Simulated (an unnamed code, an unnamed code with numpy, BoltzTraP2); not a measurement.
# SnSeS: band edges, effective masses and transport, part 2 of 2

Wanted: the gap, valleys, effective masses and constant-relaxation-time transport of SnSeS.

unnamed code; DFT PBEsol, scalar-relativistic, plane waves, PAW.

So far. Step 5 (Bands over the whole zone): On this path the gap is indirect, 0.84 eV, with the valence top at A and the conduction bottom between L and M. The least direct gap is 1.32 eV. Step 8 (Curvature at the band edges): The refined gap is 0.795 eV, 84 meV under the value on the ground-state mesh, which misses an extremum.

### 9. Transport from the interpolated bands

Boltzmann transport with one relaxation time: doping only moves the chemical potential, and τ drops out of the Seebeck and Hall coefficients.

This step: DFT PBEsol, scalar-relativistic, plane waves, PAW (unnamed code with numpy post-processing).

This step gave:

```yaml
hole_density_of_states_mass_at_300_k: 5.33 m_e, all valleys
electron_density_of_states_mass_at_300_k: 1.37 m_e, all valleys; rough where light
gap_used: 0.7946 eV
```

Rigid bands, constant relaxation time; rows that the mesh does not resolve are left out; y agrees with x. Transport, by row, the first 40 of 48 rows:

| T (K) | doping (cm^-3, + holes) | mu - E_VBM (eV) | S x (uV/K) | S z (uV/K) | sigma/tau x (1/(Ω m s)) | sigma/tau z (1/(Ω m s)) | kappa_e/tau x (W/(m K s)) | kappa_e/tau z (W/(m K s)) | S² sigma/tau x (W/(m K² s)) | S² sigma/tau z (W/(m K² s)) | R_H, B along z (cm³/C) | Lorenz number (1e-8 V²/K²) | conductivity mass (m_e) | minority/majority carriers | mean S with tau ~ 1/DOS (uV/K) |
| --- | --- | --- | --- | --- | --- | --- | --- | --- | --- | --- | --- | --- | --- | --- | --- |
| 300 | -1.00e21 | 1.035 | -40.2 | -31.1 | 7.66e19 | 2.64e19 | 5.36e14 | 1.82e14 | 1.24e11 | 2.56e10 | -0.00458 | 2.33 | 0.471 | 1.20e-18 | -24.1 |
| 300 | -3.00e20 | 0.9001 | -93.3 | -74.9 | 2.47e19 | 1.07e19 | 1.56e14 | 6.65e13 | 2.15e11 | 6.02e10 | -0.0151 | 2.1 | 0.421 | 7.80e-16 | -64.7 |
| 300 | -1.00e20 | 0.8378 | -162.1 | -141.4 | 8.49e18 | 4.32e18 | 5.10e13 | 2.32e13 | 2.23e11 | 8.63e10 | -0.0454 | 1.96 | 0.397 | 2.60e-14 | -114.7 |
| 300 | -3.00e19 | 0.7931 | -252.7 | -233.4 | 2.58e18 | 1.40e18 | 1.50e13 | 6.97e12 | 1.65e11 | 7.61e10 | -0.151 | 1.88 | 0.387 | 4.90e-13 | -198.6 |
| 300 | -1.00e19 | 0.7606 | -343.2 | -324.4 | 8.63e17 | 4.77e17 | 4.94e12 | 2.32e12 | 1.02e11 | 5.01e10 | -0.453 | 1.85 | 0.384 | 5.10e-12 | -287.1 |
| 300 | -3.00e18 | 0.728 | -445.4 | -426.8 | 2.59e17 | 1.44e17 | 1.48e12 | 6.94e11 | 5.14e10 | 2.62e10 | -1.51 | 1.83 | 0.383 | 6.10e-11 | -388.6 |
| 300 | -1.00e18 | 0.6992 | -539.6 | -521.1 | 8.65e16 | 4.82e16 | 4.91e11 | 2.31e11 | 2.52e10 | 1.31e10 | -4.53 | 1.83 | 0.382 | 5.50e-10 | -482.6 |
| 300 | -1.00e17 | 0.6395 | -737.8 | -719.3 | 8.65e15 | 4.82e15 | 4.91e10 | 2.31e10 | 4.71e9 | 2.49e9 | -45.3 | 1.83 | 0.382 | 5.60e-8 | -680.8 |
| 300 | 1.00e17 | 0.2077 | 862.2 | 892 | 4.10e15 | 5.44e14 | 1.63e10 | 3.52e9 | 3.05e9 | 4.32e8 | 54.2 | 1.37 | 0.966 | 5.60e-8 | 824.4 |
| 300 | 1.00e18 | 0.1482 | 663.8 | 693.6 | 4.10e16 | 5.43e15 | 1.63e11 | 3.52e10 | 1.81e10 | 2.61e9 | 5.42 | 1.37 | 0.966 | 5.60e-10 | 626 |
| 300 | 3.00e18 | 0.1197 | 569.2 | 599 | 1.23e17 | 1.63e16 | 4.88e11 | 1.06e11 | 3.98e10 | 5.85e9 | 1.81 | 1.37 | 0.967 | 6.20e-11 | 531.4 |
| 300 | 1.00e19 | 0.0883 | 465.6 | 495.6 | 4.09e17 | 5.42e16 | 1.63e12 | 3.52e11 | 8.86e10 | 1.33e10 | 0.544 | 1.38 | 0.969 | 5.50e-12 | 427.9 |
| 300 | 3.00e19 | 0.0593 | 371.3 | 402 | 1.22e18 | 1.62e17 | 4.88e12 | 1.06e12 | 1.68e11 | 2.62e10 | 0.182 | 1.39 | 0.976 | 6.00e-13 | 333.9 |
| 300 | 1.00e20 | 0.026 | 269 | 301.7 | 3.97e18 | 5.34e17 | 1.63e13 | 3.57e12 | 2.87e11 | 4.86e10 | 0.0559 | 1.42 | 0.999 | 4.90e-14 | 232.6 |
| 300 | 3.00e20 | -0.0087 | 178.4 | 217 | 1.11e19 | 1.56e18 | 4.88e13 | 1.10e13 | 3.54e11 | 7.33e10 | 0.0198 | 1.52 | 1.07 | 4.30e-15 | 144.2 |
| 300 | 1.00e21 | -0.0606 | 90.1 | 144.6 | 2.97e19 | 5.04e18 | 1.60e14 | 3.91e13 | 2.41e11 | 1.05e11 | 0.00762 | 1.86 | 1.31 | 1.70e-16 | 64.2 |
| 600 | -1.00e21 | 1.027 | -78.8 | -58.2 | 7.50e19 | 2.50e19 | 9.64e14 | 2.88e14 | 4.66e11 | 8.46e10 | -0.00462 | 2.11 | 0.483 | 2.00e-9 | -47.7 |
| 600 | -3.00e20 | 0.8802 | -155 | -132 | 2.40e19 | 9.67e18 | 2.73e14 | 9.92e13 | 5.77e11 | 1.69e11 | -0.0152 | 1.86 | 0.44 | 1.10e-7 | -116.8 |
| 600 | -1.00e20 | 0.7975 | -239.7 | -214.6 | 8.18e18 | 3.60e18 | 8.86e13 | 3.38e13 | 4.70e11 | 1.66e11 | -0.0456 | 1.76 | 0.424 | 1.70e-6 | -192.8 |
| 600 | -3.00e19 | 0.7258 | -339.3 | -313.7 | 2.47e18 | 1.13e18 | 2.64e13 | 1.02e13 | 2.85e11 | 1.11e11 | -0.152 | 1.73 | 0.418 | 2.20e-5 | -288.5 |
| 600 | -1.00e19 | 0.6663 | -432.6 | -407 | 8.26e17 | 3.82e17 | 8.86e12 | 3.43e12 | 1.55e11 | 6.32e10 | -0.455 | 1.73 | 0.416 | 2.10e-4 | -380.7 |
| 600 | -3.00e18 | 0.6032 | -534.4 | -509.5 | 2.49e17 | 1.15e17 | 2.99e12 | 1.10e12 | 7.11e10 | 2.99e10 | -1.51 | 1.93 | 0.415 | 0.0024 | -483.2 |
| 600 | -1.00e18 | 0.5471 | -616.6 | -597.4 | 8.51e16 | 3.93e16 | 1.96e12 | 5.83e11 | 3.23e10 | 1.40e10 | -4.38 | 3.58 | 0.412 | 0.021 | -574.3 |
| 600 | -1.00e17 | 0.464 | -507.7 | -611.4 | 2.00e16 | 8.51e15 | 4.71e12 | 1.16e12 | 5.16e9 | 3.18e9 | -14.3 | 36.3 | - | 0.51 | -668.1 |
| 600 | 1.00e17 | 0.4295 | -133.6 | -389.8 | 1.46e16 | 5.27e15 | 6.30e12 | 1.80e12 | 2.61e8 | 8.01e8 | -9.19 | 69.5 | - | 0.51 | -609.1 |
| 600 | 1.00e18 | 0.3465 | 646.9 | 614.4 | 3.13e16 | 6.91e15 | 3.17e12 | 1.43e12 | 1.31e10 | 2.61e9 | 5.99 | 18.6 | 1.24 | 0.021 | 279.6 |
| 600 | 3.00e18 | 0.2907 | 637.8 | 701.7 | 8.75e16 | 1.82e16 | 1.81e12 | 7.88e11 | 3.56e10 | 8.97e9 | 2.48 | 3.8 | 1.32 | 0.0024 | 552.8 |
| 600 | 1.00e19 | 0.2284 | 544.8 | 622.5 | 2.89e17 | 5.98e16 | 2.88e12 | 1.09e12 | 8.57e10 | 2.32e10 | 0.763 | 1.79 | 1.33 | 2.20e-4 | 508.3 |
| 600 | 3.00e19 | 0.1711 | 451.3 | 530.4 | 8.62e17 | 1.79e17 | 7.80e12 | 2.86e12 | 1.76e11 | 5.04e10 | 0.256 | 1.62 | 1.33 | 2.40e-5 | 419.4 |
| 600 | 1.00e20 | 0.1072 | 348.6 | 428.2 | 2.84e18 | 5.99e17 | 2.58e13 | 9.42e12 | 3.45e11 | 1.10e11 | 0.0777 | 1.62 | 1.35 | 2.10e-6 | 317.6 |
| 600 | 3.00e20 | 0.0458 | 256.4 | 337.3 | 8.21e18 | 1.82e18 | 7.76e13 | 2.84e13 | 5.40e11 | 2.07e11 | 0.0268 | 1.68 | 1.39 | 2.10e-7 | 226.6 |
| 600 | 1.00e21 | -0.0324 | 162.3 | 244.1 | 2.44e19 | 6.36e18 | 2.62e14 | 9.79e13 | 6.44e11 | 3.79e11 | 0.00897 | 1.88 | 1.53 | 1.40e-8 | 136.4 |
| 900 | -1.00e21 | 1.011 | -111.6 | -81.4 | 7.26e19 | 2.29e19 | 1.29e15 | 3.41e14 | 9.05e11 | 1.52e11 | -0.00469 | 1.93 | 0.503 | 3.20e-6 | -70.4 |
| 900 | -3.00e20 | 0.8465 | -197.7 | -169 | 2.32e19 | 8.59e18 | 3.75e14 | 1.13e14 | 9.05e11 | 2.45e11 | -0.0154 | 1.75 | 0.462 | 9.00e-5 | -153.4 |
| 900 | -1.00e20 | 0.7399 | -286.3 | -257.2 | 7.86e18 | 3.10e18 | 1.26e14 | 3.99e13 | 6.45e11 | 2.05e11 | -0.046 | 1.73 | 0.449 | 0.0011 | -238.7 |
| 900 | -3.00e19 | 0.6399 | -382.5 | -354 | 2.41e18 | 9.72e17 | 5.04e13 | 1.64e13 | 3.53e11 | 1.22e11 | -0.15 | 2.25 | 0.443 | 0.013 | -336.9 |
| 900 | -1.00e19 | 0.5596 | -437.4 | -415 | 9.04e17 | 3.65e17 | 5.01e13 | 1.69e13 | 1.73e11 | 6.28e10 | -0.385 | 5.99 | - | 0.098 | -417.2 |
| 900 | -3.00e18 | 0.5016 | -391.4 | -388 | 4.74e17 | 1.88e17 | 7.69e13 | 2.68e13 | 7.27e10 | 2.83e10 | -0.63 | 17.7 | - | 0.43 | -459.6 |
| 900 | -1.00e18 | 0.4802 | -327.8 | -336.8 | 3.91e17 | 1.52e17 | 9.06e13 | 3.22e13 | 4.20e10 | 1.73e10 | -0.664 | 25.4 | - | 0.75 | -464 |
| 900 | -1.00e17 | 0.4702 | -286.1 | -301.3 | 3.63e17 | 1.40e17 | 9.68e13 | 3.48e13 | 2.97e10 | 1.27e10 | -0.65 | 29.3 | - | 0.97 | -462.2 |

Mean of the diagonal. Table of Seebeck coefficient by p-type doping:

```csv
p-type doping (cm^-3),300 K (μV/K),600 K (μV/K),900 K (μV/K)
1.0e17,872,-219,-281
1.0e18,674,636,-232
3.0e18,579,659,-102
1.0e19,476,571,279
3.0e19,382,478,476
1.0e20,280,375,428
3.0e20,191,283,340
1.0e21,108,190,243
```

Table of density of states by energy, zero at the valence-band maximum; read off at these points:

```
energy (eV)  density of states (states/eV/cell)
      -1.50                                1.73
      -1.40                                2.12
      -1.30                                2.29
      -1.20                                2.87
      -1.10                                2.97
      -1.06                                3.28
      -1.00                                3.10
      -0.90                                2.66
      -0.80                                2.89
      -0.70                                2.81
      -0.60                                3.86
      -0.50                                5.01
      -0.46                                5.23
      -0.40                                3.36
      -0.30                                2.74
      -0.20                                2.17
      -0.10                                1.88
       0.00                               0.229
       0.10                                   0
       0.20                                   0
       0.30                                   0
       0.40                                   0
       0.50                                   0
       0.60                                   0
       0.70                                   0
       0.80                               0.044
       0.90                               0.329
       1.00                                0.43
       1.10                               0.497
       1.20                               0.640
       1.30                               0.798
       1.40                               0.857
       1.50                                1.15
       1.60                                1.71
       1.70                                1.57
       1.80                                1.42
       1.90                                1.62
       2.00                                1.47
       2.10                                1.62
       2.20                                1.91
       2.26                                2.27
```

The hot, lightly doped rows show conduction by both carriers. Its onset is set by the gap, which a semilocal level does not get right.

Settings: bands on 18×18×10 points, 1866 star functions (5 a point), sums on 99×99×50; no shift of the gap.

The thermal density-of-states mass of electrons, 1.4 mₑ, agrees with 1.3 mₑ from the curvature and the valley count.

### 10. The same bands in BoltzTraP2

A public code on the same bands checks the own sums.

This step: DFT PBEsol, scalar-relativistic, plane waves, PAW; rigid bands, constant relaxation time (BoltzTraP2 26.3.1).

Command:

```console
$ btp2 -vv -n 2 interpolate -m 10 -e -0.1 -E 0.1 boltztrap.boltztrap
$ btp2 -vv -n 2 integrate interpolation.bt2 300:801:250
```

It took 5.4 s on 2 threads of Intel Xeon Platinum 8488C (Sapphire Rapids), shared host; peak memory 0.61 GiB; 6.1 s of CPU time.

Resolved: 1.6 or more steps of the interpolation mesh to the thermal or Fermi wavevector, and some 400 points in the thermal shell; interpolated between the rows of .condtens and .halltens to the stated doping; y agrees with x. Transport, by row:

```csv
T (K),"doping (cm^-3, + holes)",mu - E_VBM (eV),S x (uV/K),S z (uV/K),sigma/tau x (1/(Ω m s)),sigma/tau z (1/(Ω m s)),kappa_e/tau x (W/(m K s)),kappa_e/tau z (W/(m K s)),"R_H xyz, B along z (cm³/C)",resolved by the mesh
300,-1.00e21,1.036,-44.1,-30.6,7.64e19,2.65e19,5.40e14,1.83e14,-0.00459,no
300,-3.00e20,0.9001,-92.7,-74,2.44e19,1.07e19,1.60e14,6.71e13,-0.0153,no
300,-1.00e20,0.838,-161.5,-141.4,8.55e18,4.33e18,5.03e13,2.31e13,-0.045,no
300,-3.00e19,0.7935,-253.1,-234.4,2.59e18,1.40e18,1.48e13,6.89e12,-0.151,no
300,-1.00e19,0.7608,-344,-325.5,8.66e17,4.76e17,4.86e12,2.30e12,-0.454,no
300,-1.00e18,0.6994,-540.9,-521.9,8.65e16,4.81e16,4.81e11,2.31e11,-4.55,no
300,1.00e18,0.148,663.8,692.6,4.08e16,5.42e15,1.61e11,3.50e10,5.45,yes
300,1.00e19,0.0882,465.6,494.9,4.06e17,5.41e16,1.62e12,3.54e11,0.547,yes
300,3.00e19,0.0591,371.3,401.4,1.21e18,1.62e17,4.86e12,1.06e12,0.184,yes
300,1.00e20,0.0258,268.9,301.5,3.94e18,5.31e17,1.63e13,3.58e12,0.0564,yes
300,3.00e20,-0.009,178.8,217.3,1.10e19,1.55e18,4.88e13,1.10e13,0.0202,yes
300,1.00e21,-0.0609,91,145.7,2.95e19,5.01e18,1.58e14,3.89e13,0.00773,yes
550,-1.00e21,1.029,-73.4,-53.8,7.55e19,2.54e19,8.97e14,2.76e14,-0.0046,yes
550,-3.00e20,0.8847,-146.5,-124.3,2.41e19,9.87e18,2.56e14,9.57e13,-0.0152,no
550,-1.00e20,0.8058,-229.4,-205.2,8.23e18,3.70e18,8.29e13,3.26e13,-0.0455,yes
550,-3.00e19,0.7388,-328.4,-303.9,2.49e18,1.17e18,2.46e13,9.79e12,-0.152,yes
550,-1.00e19,0.6839,-421.6,-397,8.33e17,3.94e17,8.17e12,3.27e12,-0.455,yes
550,-1.00e18,0.5736,-616.3,-593.3,8.38e16,3.99e16,1.04e12,3.71e11,-4.51,yes
550,1.00e18,0.3125,712,753.8,3.05e16,5.95e15,8.58e11,3.88e11,7.06,yes
550,1.00e19,0.2033,534.9,608.6,3.00e17,5.76e16,2.44e12,8.56e11,0.741,yes
550,3.00e19,0.1508,440.7,514.9,8.96e17,1.73e17,7.17e12,2.49e12,0.248,yes
550,1.00e20,0.092,337.8,412.9,2.94e18,5.77e17,2.39e13,8.31e12,0.0755,yes
550,3.00e20,0.0352,245.8,322.8,8.49e18,1.75e18,7.21e13,2.51e13,0.0262,yes
550,1.00e21,-0.0384,152.2,231.9,2.50e19,6.10e18,2.43e14,8.66e13,0.0089,yes
800,-1.00e21,1.018,-101.6,-73.7,7.36e19,2.37e19,1.19e15,3.25e14,-0.00466,yes
800,-3.00e20,0.8593,-185.1,-158.2,2.34e19,8.96e18,3.43e14,1.10e14,-0.0153,yes
800,-1.00e20,0.7608,-272.9,-245.3,7.96e18,3.26e18,1.13e14,3.77e13,-0.0458,yes
800,-3.00e19,0.6698,-372.9,-345.3,2.41e18,1.01e18,3.63e13,1.22e13,-0.152,yes
800,-1.00e19,0.5932,-456.5,-431.6,8.28e17,3.50e17,2.01e13,6.49e12,-0.44,yes
800,-1.00e18,0.4845,-408.9,-436.1,2.00e17,8.10e16,3.87e13,1.23e13,-1.43,no
800,1.00e18,0.4389,-140.3,-225.7,1.43e17,5.28e16,5.24e13,1.82e13,-1.04,yes
800,1.00e19,0.3311,488.8,525.8,2.74e17,7.83e16,2.99e13,1.33e13,0.626,yes
800,3.00e19,0.2563,478.8,561.1,7.55e17,2.10e17,1.92e13,8.59e12,0.273,yes
800,1.00e20,0.1721,386.6,475.1,2.47e18,6.92e17,3.50e13,1.53e13,0.0852,yes
800,3.00e20,0.0922,295,383.6,7.23e18,2.10e18,9.76e13,4.25e13,0.029,yes
800,1.00e21,-0.0051,199.1,284.8,2.24e19,7.38e18,3.24e14,1.45e14,0.00917,yes
```

Where its mesh resolves the carriers it lies within 1 µV/K of the own sums, in the mean over directions.

### 11. Outcome

```
gap                                                      : 0.795 eV, indirect
valence-band maximum                                     : k = (0, 0.09, -0.25)
conduction-band minimum                                  : k = (0, 0.46, 0.34)
electron masses (mₑ)                                     : 0.203, 0.455, 0.66
electron valleys                                         : 6
hole masses (mₑ)                                         : 0.262, 1.29, 13.8
hole valleys                                             : 6
Seebeck coefficient at 300 K, n-type 1e19 cm⁻³ (x, y, z) : -343, -343, -324 µV/K
Seebeck coefficient at 300 K, p-type 1e19 cm⁻³ (x, y, z) : 466, 466, 496 µV/K
```

In words: SnSeS has an indirect gap of 0.79 eV at this level, from k = (0, 0.09, -0.25) to k = (0, 0.46, 0.34), with conductivity masses of 0.35 mₑ (from the curvature) for electrons and 0.64 mₑ for holes. The conduction valley is strongly anisotropic: its heaviest mass is 3.3 times its lightest. At 1e20 cm⁻³ and 300 K the power factor over τ is larger for holes, by a factor of 1.2; equal relaxation times are assumed, which favours heavy bands. At low doping and high temperature, carriers excited across this gap cut the Seebeck coefficient and raise the Lorenz number. BoltzTraP2 and the finer own interpolation differ by 0 µV/K in the median over 6 shared points, 1 at most. Between 1e17 and 1e18 cm⁻³ the Seebeck coefficient of holes falls by 198 µV/K, the (k/e) ln 10 = 198 µV/K a decade of a non-degenerate gas. At 300 K and 1e18 cm⁻³ the holes give a Lorenz number of 1.37e-8 V²/K², against 1.86e-8 for one parabolic band: bands that are flat along one direction or narrow against kT pull it down (1.49e-8 in two dimensions). Semilocal functionals usually give gaps that are too small, and light masses that are too light along with them. Spin–orbit coupling is left out, which can shift and split bands of the heavier elements. A valley off the symmetry points is so flat that its masses mean little at room temperature.

[Launcher and loader lines and one remark on files are left out of these logs.]

[Logs are printed without paths, hosts, clocks, repeated set-up lines and the standing remarks that a program may print on its own settings, such as how far it seeks lower states.]

[Hosts, paths, dates, database ids (printed as entryN), source tags and the programs' standing remarks are cut or masked in the printed files.]
